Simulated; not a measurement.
## Sensitivity of the G0W0 gap of FeS2 (Marcasite)

Aim: change settings of a G0W0 run on FeS2 (Marcasite) and see what moves.

Program: the unnamed code. Level of theory: G0W0 on PBE, plane waves, PAW. Results are calculated unless marked as measured.

The database entry behind the starting cell differs from later determinations by our own check (an axis about 0.6 % short against later determinations), so it need not match the best structure at ambient conditions.

In doubt: one-shot GW on d or f shells is unsure, so the values of those runs are not to be relied on.

**1. Set-up**

Symmetry: Pnnm, No. 58, orthorhombic system. The conventional cell has a = 4.440 Å, b = 5.390 Å, c = 3.370 Å, α = 90.00°, β = 90.00°, γ = 90.00°. Nearest to Fe lie 6 S at 2.21 to 2.24 Å. Nearest to S lie 3 Fe at 2.21 to 2.24 Å and 1 S at 2.25 Å. Farther neighbours and most contacts between anions are not listed.

As a file:

```cif
data_structure
_symmetry_space_group_name_H-M 'P 1'
_symmetry_Int_Tables_number 1
_cell_length_a 4.4400
_cell_length_b 5.3900
_cell_length_c 3.3700
_cell_angle_alpha 90.000
_cell_angle_beta 90.000
_cell_angle_gamma 90.000
_cell_volume 80.65
loop_
_atom_site_label
_atom_site_type_symbol
_atom_site_fract_x
_atom_site_fract_y
_atom_site_fract_z
_atom_site_occupancy
Fe1 Fe 0.00000 0.00000 0.00000 1
Fe2 Fe 0.50000 0.50000 0.50000 1
S3 S 0.20300 0.37500 0.00000 1
S4 S 0.29700 0.87500 0.50000 1
S5 S 0.79700 0.62500 0.00000 1
S6 S 0.70300 0.12500 0.50000 1
```

The cell and positions come from the Crystallography Open Database and are kept as given unless a step says otherwise. The default PAW set here is soft_2. Its files were made with PBE.

**2. The base run: 4×2×4 mesh, 296 empty bands, screening to 138 eV**

Now the one-shot GW correction: screening in the RPA, then the self-energy of the levels asked for.

input.yaml

```yaml
crystal:
  lattice:
    - [4.44, 0.0, 0.0]
    - [0.0, 5.39, 0.0]
    - [0.0, 0.0, 3.37]
  atoms:
    - { symbol: Fe, position: [0.0, 0.0, 0.0] }
    - { symbol: Fe, position: [0.5, 0.5, 0.5] }
    - { symbol: S, position: [0.203, 0.375, 0.0] }
    - { symbol: S, position: [0.297, 0.875, 0.5] }
    - { symbol: S, position: [0.797, 0.625, 0.0] }
    - { symbol: S, position: [0.703, 0.125, 0.5] }
kpoints:
  mp_grid: { grid: [4, 2, 4] }
hamiltonian:
  xc: pbe
scf:
  occupations: { method: fixed }
gw:
  n_empty_bands: 296
  ecut_chi: 138
  qp_bands: [v2, c2]
  qp_kpoints: band_edges
  screening: { model: contour_deformation }
```

Command:

```bash
$ dft run input.yaml --threads 3 --pin off --max-ram 92160MiB --backend cuda --events-out ev --progress --plain --runs-dir out --devices 1 --max-vram 13GiB  # rebuilt from the run's record
```

Numbers of over 12 decimals in the logs are rounded to 6 here.

Output:

```text
GPUs: using 1 of 1 available (devices: 1).
Engine: dft, x86_64-unknown-linux-gnu
Pseudopotentials: kind: paw
Pseudopotential: Fe, paw, valence charge 16, recommended cutoff 420 eV (normal), Fe.paw
Pseudopotential: S, paw, valence charge 6, recommended cutoff 420 eV (normal), S.paw
Functional definition: PBE
  parameter kappa = 0.804
  parameter beta = 0.066725
  exchange = pbe_x(kappa = kappa, mu = beta*pi^2/3)
  correlation = pbe_c(beta = beta)
device memory: the entry about to start is reckoned to put 1.3 GiB on a device that reports 45.6 GiB free (of which the cap on the GPU budget leaves the run 13.0 GiB)
GPU FFT provider: cuFFT
GPU libraries: cuBLAS 13.8.2, cuFFT 12.4.0, cuSOLVER 12.3.4
Crystal: 6 atoms, lattice volume = 80.649 Å³
Basis set: ecut = 420 eV, 1587 PW (Γ)
Bands: 34, of which v1, the nominal top of the filled ones, is band 28 counted from 1 (27 counted from 0)
Symmetry: 8 space group operations
Space group: Pnnm (ITA 58), of the structure as read, at distance tolerance 4.3e-5 Å
k-points: 18 of 32
Non-local potential: Fe, projectors of the file, l = 0: 3, l = 1: 2, l = 2: 3, l = 3: 1
Non-local potential: S, projectors of the file, l = 0: 2, l = 1: 2, l = 2: 2
PAW form: soft (Blöchl's): semilocal exchange-correlation on the pseudo side does not see the compensation charge
PAW one-centre angular grid: Fe, 590 points (default); XC on 64 Gauss nodes
PAW one-centre angular grid: S, 110 points (default); XC on 64 Gauss nodes
Initial density: superposition of atomic densities (neutral atoms: chi_scale 0, normalization atom), corrected by the library's trained network
Initial wavefunctions: pseudopotential atomic-orbital guess
GPU buffer pool allocated for 28800 grid points (all kernels)
GPU transforms: local potential and band sums: pruned to the plane-wave sphere, on 30×40×24
Functional: x = pbe(κ = 0.804, μ = 0.219515), c = pbe(β = 0.066725)
SCF iter   1: F=—  HF=-12572.401510 eV  |F-HF|=—  |Δ(HF+E_count)|=         —  Δρ=6.71e-3  dr2=1.07e-2  ethr=1.77e-3  ⟨swp⟩=4.8  Hψ=2165  notcnv=0  defer=62
preconditioner: auto → Resta (q_TF=auto, 2.567 Å⁻¹)  ε∞=13.2  [insulator: Δε(μ)=0.919 eV  Ē_g=7.500 eV  n_scr=20 (ndim 8)  ℏωp=26.2 eV  f_vac=0.000  ε∞_Penn≈13.2]
SCF iter   2: F=—  HF=-12572.397431 eV  |F-HF|=—  |Δ(HF+E_count)|=   4.08e-3  Δρ=3.73e-3  dr2=4.34e-3  ethr=1.91e-5  ⟨swp⟩=2.0  Hψ=1137  notcnv=0  defer=72
SCF iter   3: F=—  HF=-12572.398477 eV  |F-HF|=—  |Δ(HF+E_count)|=   1.05e-3  Δρ=4.31e-3  dr2=1.34e-2  ethr=7.75e-6  ⟨swp⟩=2.4  Hψ=1097  notcnv=0  defer=71  recentre
SCF iter   4: F=—  HF=-12572.397157 eV  |F-HF|=—  |Δ(HF+E_count)|=   1.32e-3  Δρ=5.86e-4  dr2=1.35e-4  ethr=7.75e-6  ⟨swp⟩=2.2  Hψ=830  notcnv=0  defer=69
[...]
NSCF: frozen V_eff on 18 k-points
[...]
device memory: the entry about to start is reckoned to put 4.2 GiB on a device that reports 45.6 GiB free (of which the cap on the GPU budget leaves the run 13.0 GiB)
NSCF: frozen V_eff on 18 k-points
G₀W₀ screening: q 1/18
[... further progress lines ...]
SCF converged after 8 iterations
Free energy (F): -12572.397168 eV
Harris-Foulkes:  -12572.397168 eV  (|F-HF|=2.88e-8)
Internal energy: -12572.397168 eV  (E = F + TS)
E sigma→0 (E₀):  -12572.397168 eV
Fermi energy:    12.675366 eV
--- Per-component energies (eV) ---
  E_band       = -481.999778
  E_kinetic    = 1147.225086
  E_local      = -6145.335940  (includes V_loc(G=0)·N_el)
  E_nonlocal   = 540.294955
  E_hartree    = 2623.666692
  E_xc         = -630.499408
  E_vxc        = -662.429411  (∫ρ·V_xc dr)
  E_paw        = -5128.607299  (= ΣΔE_a)
  E_vpaw       = -609.107117  (= ΣTr[D̂ρ^β])
  E_aug_tail   = 0.001656  (compensation charges beyond the density's cutoff)
  E_ewald      = -4979.142911
  E_smearing   = -0.000000  (= −TS)
  E_closure    = -0.000000  (closes the sum)
  Σ components = -12572.397168   (vs F -12572.397168, Δ=0.00e0)
--- Band table (eV; the first three rows and the last of 18) ---
  k-point 0: bands = [... 24 lower, 11.7055, 11.8838, 11.9314, 12.1925, 13.8608, 14.1299, 15.3838, 15.8004, ... 2 higher]
  k-point 1: bands = [... 24 lower, 11.6821, 11.7318, 12.5242, 12.6448, 14.2901, 14.3131, 14.3661, 15.1988, ... 2 higher]
  k-point 2: bands = [... 24 lower, 11.7639, 11.7639, 12.3006, 12.3006, 14.2061, 14.2061, 14.4001, 14.4001, ... 2 higher]
  k-point 17: bands = [... 24 lower, 12.0637, 12.0637, 12.3455, 12.3455, 14.2780, 14.2780, 14.8139, 14.8139, ... 2 higher]
--- G₀W₀: contour deformation, 7 samples at zero and on the imaginary axis and 1 off it, 32 q-points, 296 empty bands' worth ---
  eigenvalues of the whole cell's RPA ε∞ on this k-mesh (on a slab, of 1 + 4πα/V) = 18.1508, 20.2537, 20.7814; static W/v taken at q = 0 is 0.051004
  gw.qp_kpoints: band_edges: 18 of 18 stored k-points solved, in 2 passes; an edge of the gap read off the rows below is read off those points alone
    ik  band        ε_KS         Σx   Σc(E_QP)       V_xc       Z   E_QP_lin       E_QP  E_QP is
     0    27     11.9314   -33.6438     5.0388   -29.2794  0.6386    12.5908    12.6057  root
     0    28     12.1925   -30.7618     2.9561   -28.4464  0.6621    12.8242    12.8332  root
     0    29     13.8608   -11.8365    -3.7831   -15.7125  0.7524    13.9537    13.9536  root
     0    30     14.1299   -25.5234    -3.8774   -30.2421  0.6708    14.9915    14.9712  root
     1    27     12.5242   -33.4089     5.1194   -28.8722  0.6565    13.0982    13.1069  root
     1    28     12.6448   -33.3677     5.4696   -28.4285  0.6603    13.1678    13.1752  root
     1    29     14.2901   -23.9284    -4.3881   -29.0975  0.6733    15.0903    15.0711  root
     1    30     14.3131   -20.0613    -2.9186   -23.5018  0.7041    14.8409    14.8349  root
[...]
17    27     12.3455   -36.2053     6.6972   -30.1666  0.6342    12.9891    13.0039  root
    17    28     12.3455   -36.2053     6.6972   -30.1666  0.6342    12.9891    13.0039  root
    17    29     14.2780   -15.4050    -3.6805   -19.4227  0.7269    14.6176    14.6152  root
    17    30     14.2780   -15.4050    -3.6805   -19.4227  0.7269    14.6176    14.6152  root
```

Wall time 25 s (1 × NVIDIA H100 80GB HBM3 (shared by 6 runs) with 3 threads of AMD EPYC 7R13 (Zen 3), shared host); peak memory 1.5 GiB; 50 s of CPU time.

Numbers from this step:

```yaml
bands_summed: 324
rpa_eps_infinity_on_this_mesh_eigenvalues: 18.15, 20.25, 20.78
plane_waves_in_the_screening_matrix: 297
q_points_in_the_mesh: 32
g0w0_gap_on_the_mesh: 0.7490 eV
k_of_the_valence_top: 0.25, 0, 0.25
k_of_the_conduction_bottom: 0, 0, 0
starting_gap_on_the_mesh: 0.8994 eV
z_at_the_valence_top: 0.6638
z_at_the_conduction_bottom: 0.7524
least_direct_g0w0_gap_on_the_computed_points: 1.120 eV
```

The gap on the mesh goes from 0.90 eV to 0.75 eV, a correction of −0.15 eV, though a band edge has moved to another state.

**3. Variant: other PAW set**

input.yaml, as its differences from that of step 2:

```diff
@@ -16,2 +16,3 @@
   xc: pbe
+  pseudopotentials: { kind: paw, source: jth }
 scf:
@@ -19,4 +20,4 @@
 gw:
-  n_empty_bands: 296
-  ecut_chi: 138
+  n_empty_bands: 183
+  ecut_chi: 100
   qp_bands: [v2, c2]
```

Output:

```text
Warning: <dir> the checks of this Fe dataset prove no rule for summing its radial tables, as where they were carried onto another mesh than they were made on, and Gregory's rule is taken, under which a leading mesh point left out moves its sums only by what lay on the interval it spanned. That does not make them correct, and they differ from Quantum ESPRESSO's on this file; a re-export a fraction of a mesh step off can move them. hamiltonian.pseudopotentials.radial_quadrature: simpson_from_first_knot sums it by `pw.x`'s rule; on a PAW file no value gives `pw.x`'s numbers. What more to know: hamiltonian.pseudopotentials.radial_quadrature, in the input reference
Warning: <dir> the checks of this S dataset prove no rule for summing its radial tables, as where they were carried onto another mesh than they were made on, and Gregory's rule is taken, under which a leading mesh point left out moves its sums only by what lay on the interval it spanned. That does not make them correct, and they differ from Quantum ESPRESSO's on this file; a re-export a fraction of a mesh step off can move them. hamiltonian.pseudopotentials.radial_quadrature: simpson_from_first_knot sums it by `pw.x`'s rule; on a PAW file no value gives `pw.x`'s numbers. What more to know: hamiltonian.pseudopotentials.radial_quadrature, in the input reference
GPUs: using 1 of 1 available (devices: 1).
[...]
GPU FFT provider: cuFFT
GPU libraries: cuBLAS 13.8.2, cuFFT 12.4.0, cuSOLVER 12.3.4
Crystal: 6 atoms, lattice volume = 80.649 Å³
Basis set: ecut = 1320 eV, 8735 PW (Γ)
[...]
E sigma→0 (E₀):  -12571.014760 eV
Fermi energy:    13.246015 eV
[...]
--- Band table (eV; the first three rows and the last of 18) ---
  k-point 0: bands = [... 24 lower, 12.2825, 12.4599, 12.5082, 12.7651, 14.4335, 14.6920, 15.9551, 16.3649, ... 2 higher]
  k-point 1: bands = [... 24 lower, 12.2589, 12.3085, 13.0958, 13.2166, 14.8520, 14.8818, 14.9284, 15.7623, ... 2 higher]
  k-point 2: bands = [... 24 lower, 12.3392, 12.3392, 12.8774, 12.8774, 14.7683, 14.7683, 14.9623, 14.9623, ... 2 higher]
  k-point 17: bands = [... 24 lower, 12.6360, 12.6360, 12.9221, 12.9221, 14.8454, 14.8454, 15.3759, 15.3759, ... 2 higher]
[...]
bands read: the sum over 211 bands ends inside a degenerate multiplet in 14 slots, whose members it reads at an even weight; the widest, k=2: bands 211 to 212 (counted from 1) at 1/2 each
[...]
0    27     12.5082   -33.6527     5.2074   -29.2746  0.6446    13.3167    13.3374  root
     0    28     12.7651   -30.7734     3.1385   -28.4481  0.6675    13.5653    13.5784  root
     0    29     14.4335   -11.8183    -3.8097   -15.7077  0.7509    14.5132    14.5131  root
     0    30     14.6920   -25.5668    -3.7171   -30.2923  0.6749    15.7341    15.7004  root
     1    27     13.0958   -33.4378     5.2692   -28.8849  0.6609    13.7998    13.8121  root
     1    28     13.2166   -33.4092     5.6066   -28.4532  0.6637    13.8566    13.8673  root
     1    29     14.8520   -23.9713    -4.2340   -29.1498  0.6770    15.8271    15.7965  root
     1    30     14.8818   -20.0890    -2.8568   -23.5440  0.7059    15.4879    15.4799  root
[...]
17    27     12.9221   -36.2239     6.8476   -30.1695  0.6387    13.6948    13.7152  root
    17    28     12.9221   -36.2239     6.8476   -30.1695  0.6387    13.6948    13.7152  root
    17    29     14.8454   -15.4053    -3.6479   -19.4274  0.7275    15.2224    15.2195  root
    17    30     14.8454   -15.4053    -3.6479   -19.4274  0.7275    15.2224    15.2195  root
[key lines of the parts left out:]
SCF converged after 11 iterations
Free energy (F): -12571.014760 eV
```

Wall time 39 s (1 × NVIDIA H100 80GB HBM3 (shared by 6 runs) with 3 threads); peak memory 1.8 GiB; 76 s of CPU time.

The G0W0 gap on the mesh is 0.612 eV.

Against the base:

```tsv
setting	base	variant
files	default PAW	JTH PAW
empty bands	296	183
screening cutoff (eV)	138	100
```

```tsv
quantity	variant	base
starting gap on the mesh	0.892	0.899
G0W0 gap on the mesh	0.612	0.749
least direct G0W0 gap on the computed points	0.935	1.120
Z at the valence top	0.667	0.664
Z at the conduction bottom	0.751	0.752
```

**4. Variant: accuracy level**

input.yaml, as its differences from that of step 3:

```diff
@@ -16,3 +16,2 @@
   xc: pbe
-  pseudopotentials: { kind: paw, source: jth }
 scf:
@@ -25 +24,2 @@
   screening: { model: contour_deformation }
+accuracy: high
```

Output:

```text
GPUs: using 1 of 1 available (devices: 1).
[...]
GPU FFT provider: cuFFT
GPU libraries: cuBLAS 13.8.2, cuFFT 12.4.0, cuSOLVER 12.3.4
Crystal: 6 atoms, lattice volume = 80.649 Å³
Basis set: ecut = 420 eV, 1587 PW (Γ)
Bands: 34, of which v1, the nominal top of the filled ones, is band 28 counted from 1 (27 counted from 0)
Symmetry: 8 space group operations
[...]
k-points: 18 of 32
[...]
GPU buffer pool allocated for 43740 grid points (all kernels)
[...]
SCF iter   1: F=—  HF=-12572.401466 eV  |F-HF|=—  |Δ(HF+E_count)|=         —  Δρ=6.71e-3  dr2=1.07e-2  ethr=1.77e-3  ⟨swp⟩=4.7  Hψ=2164  notcnv=0  defer=61
[...]
SCF iter   8: F=-12572.397111 eV  HF=-12572.397111 eV  |F-HF|=2.89e-8  |Δ(HF+E_count)|=   4.77e-9  Δρ=6.63e-6  dr2=3.24e-8  ethr=1.79e-10  ⟨swp⟩=7.8  Hψ=1980  notcnv=0
SCF 1 converged in 8 iterations: F = -12572.397111 eV  dr2 = 3.24e-8
[...]
G₀W₀ screening: q 1/18
[... further progress lines ...]
SCF converged after 8 iterations
Free energy (F): -12572.397111 eV
[...]
Internal energy: -12572.397111 eV  (E = F + TS)
E sigma→0 (E₀):  -12572.397111 eV
Fermi energy:    12.675368 eV
[...]
--- Band table (eV; the first three rows and the last of 18) ---
  k-point 0: bands = [... 24 lower, 11.7055, 11.8838, 11.9314, 12.1925, 13.8608, 14.1299, 15.3838, 15.8004, ... 2 higher]
  k-point 1: bands = [... 24 lower, 11.6821, 11.7318, 12.5242, 12.6448, 14.2901, 14.3131, 14.3661, 15.1988, ... 2 higher]
  k-point 2: bands = [... 24 lower, 11.7639, 11.7639, 12.3006, 12.3006, 14.2061, 14.2061, 14.4001, 14.4001, ... 2 higher]
  k-point 17: bands = [... 24 lower, 12.0637, 12.0637, 12.3455, 12.3455, 14.2780, 14.2780, 14.8139, 14.8139, ... 2 higher]
[...]
0    27     11.9314   -33.6438     5.1345   -29.2794  0.6449    12.6836    12.7015  root
     0    28     12.1925   -30.7618     3.0819   -28.4464  0.6679    12.9473    12.9591  root
     0    29     13.8608   -11.8365    -3.6262   -15.7124  0.7541    14.1115    14.1106  root
     0    30     14.1299   -25.5234    -3.7266   -30.2421  0.6755    15.1544    15.1219  root
     1    27     12.5242   -33.4089     5.2126   -28.8722  0.6614    13.1891    13.2001  root
     1    28     12.6448   -33.3677     5.5648   -28.4285  0.6645    13.2605    13.2704  root
     1    29     14.2901   -23.9284    -4.2278   -29.0975  0.6778    15.2622    15.2314  root
     1    30     14.3131   -20.0613    -2.7920   -23.5018  0.7075    14.9712    14.9615  root
[...]
17    27     12.3455   -36.2053     6.7733   -30.1666  0.6388    13.0624    13.0801  root
    17    28     12.3455   -36.2053     6.7733   -30.1666  0.6388    13.0624    13.0801  root
    17    29     14.2780   -15.4050    -3.5392   -19.4227  0.7296    14.7614    14.7565  root
    17    30     14.2780   -15.4050    -3.5392   -19.4227  0.7296    14.7614    14.7565  root
```

It took 18 s on 1 × NVIDIA H100 80GB HBM3 (shared by 6 runs) with 3 threads; peak memory 1.3 GiB.

The G0W0 gap on the mesh is 0.811 eV.

Against the base:

```tsv
setting	base	variant
empty bands	296	183
screening cutoff (eV)	138	100
accuracy	-	high
```

```tsv
quantity	variant	base
starting gap on the mesh	0.899	0.899
G0W0 gap on the mesh	0.811	0.749
least direct G0W0 gap on the computed points	1.152	1.120
Z at the valence top	0.668	0.664
Z at the conduction bottom	0.754	0.752
```

**5. What came out**

```yaml
base: 0.75 eV, 25 s
other_paw_set: 0.61 eV, 39 s
accuracy_level: 0.81 eV, 18 s
```

**Reading.** Other PAW set: the gap moves by −0.14 eV (the plane-wave cutoff goes from 420 to 1320 eV). The variant differs from the base in files, empty bands and screening cutoff together, so the change can't be laid to one of them. Accuracy level: the gap moves by +0.06 eV. The variant differs from the base in empty bands, screening cutoff and accuracy together, so the change can't be laid to one of them. All runs here use a coarse mesh and modest cutoffs; they test settings and are not final values. The 4×2×4 mesh is coarse for this cell (its supercell is 11 Å along the shortest edge). The RPA ε∞ on it, from the PBE start, is 18.15, 20.25 and 20.78; such meshes misread the long-range screening, most where the gap is narrow. The runs have no spin polarisation. For a closed low-spin shell that is the natural state; where a d or f shell is open it is a constraint, and the gap is then not the crystal's own. With d states at the gap, one-shot GW leans hard on its start.

[Paths, hosts, dates, memory and timing lines, banners, echoed tables and standing remarks are left out of the program output.]

[Logs are printed without paths, hosts, clocks, repeated set-up lines and the standing remarks that a program may print on its own settings, such as how far it seeks lower states.]

[Runs of the session that timed out or met a known fault of the program may be left out.]

[Cells called generated may have been cut or substituted from an entry of the Crystallography Open Database or the Materials Project.]

[Hosts, paths, dates, database ids (printed as entryN), source tags and the programs' standing remarks are cut or masked in the printed files.]
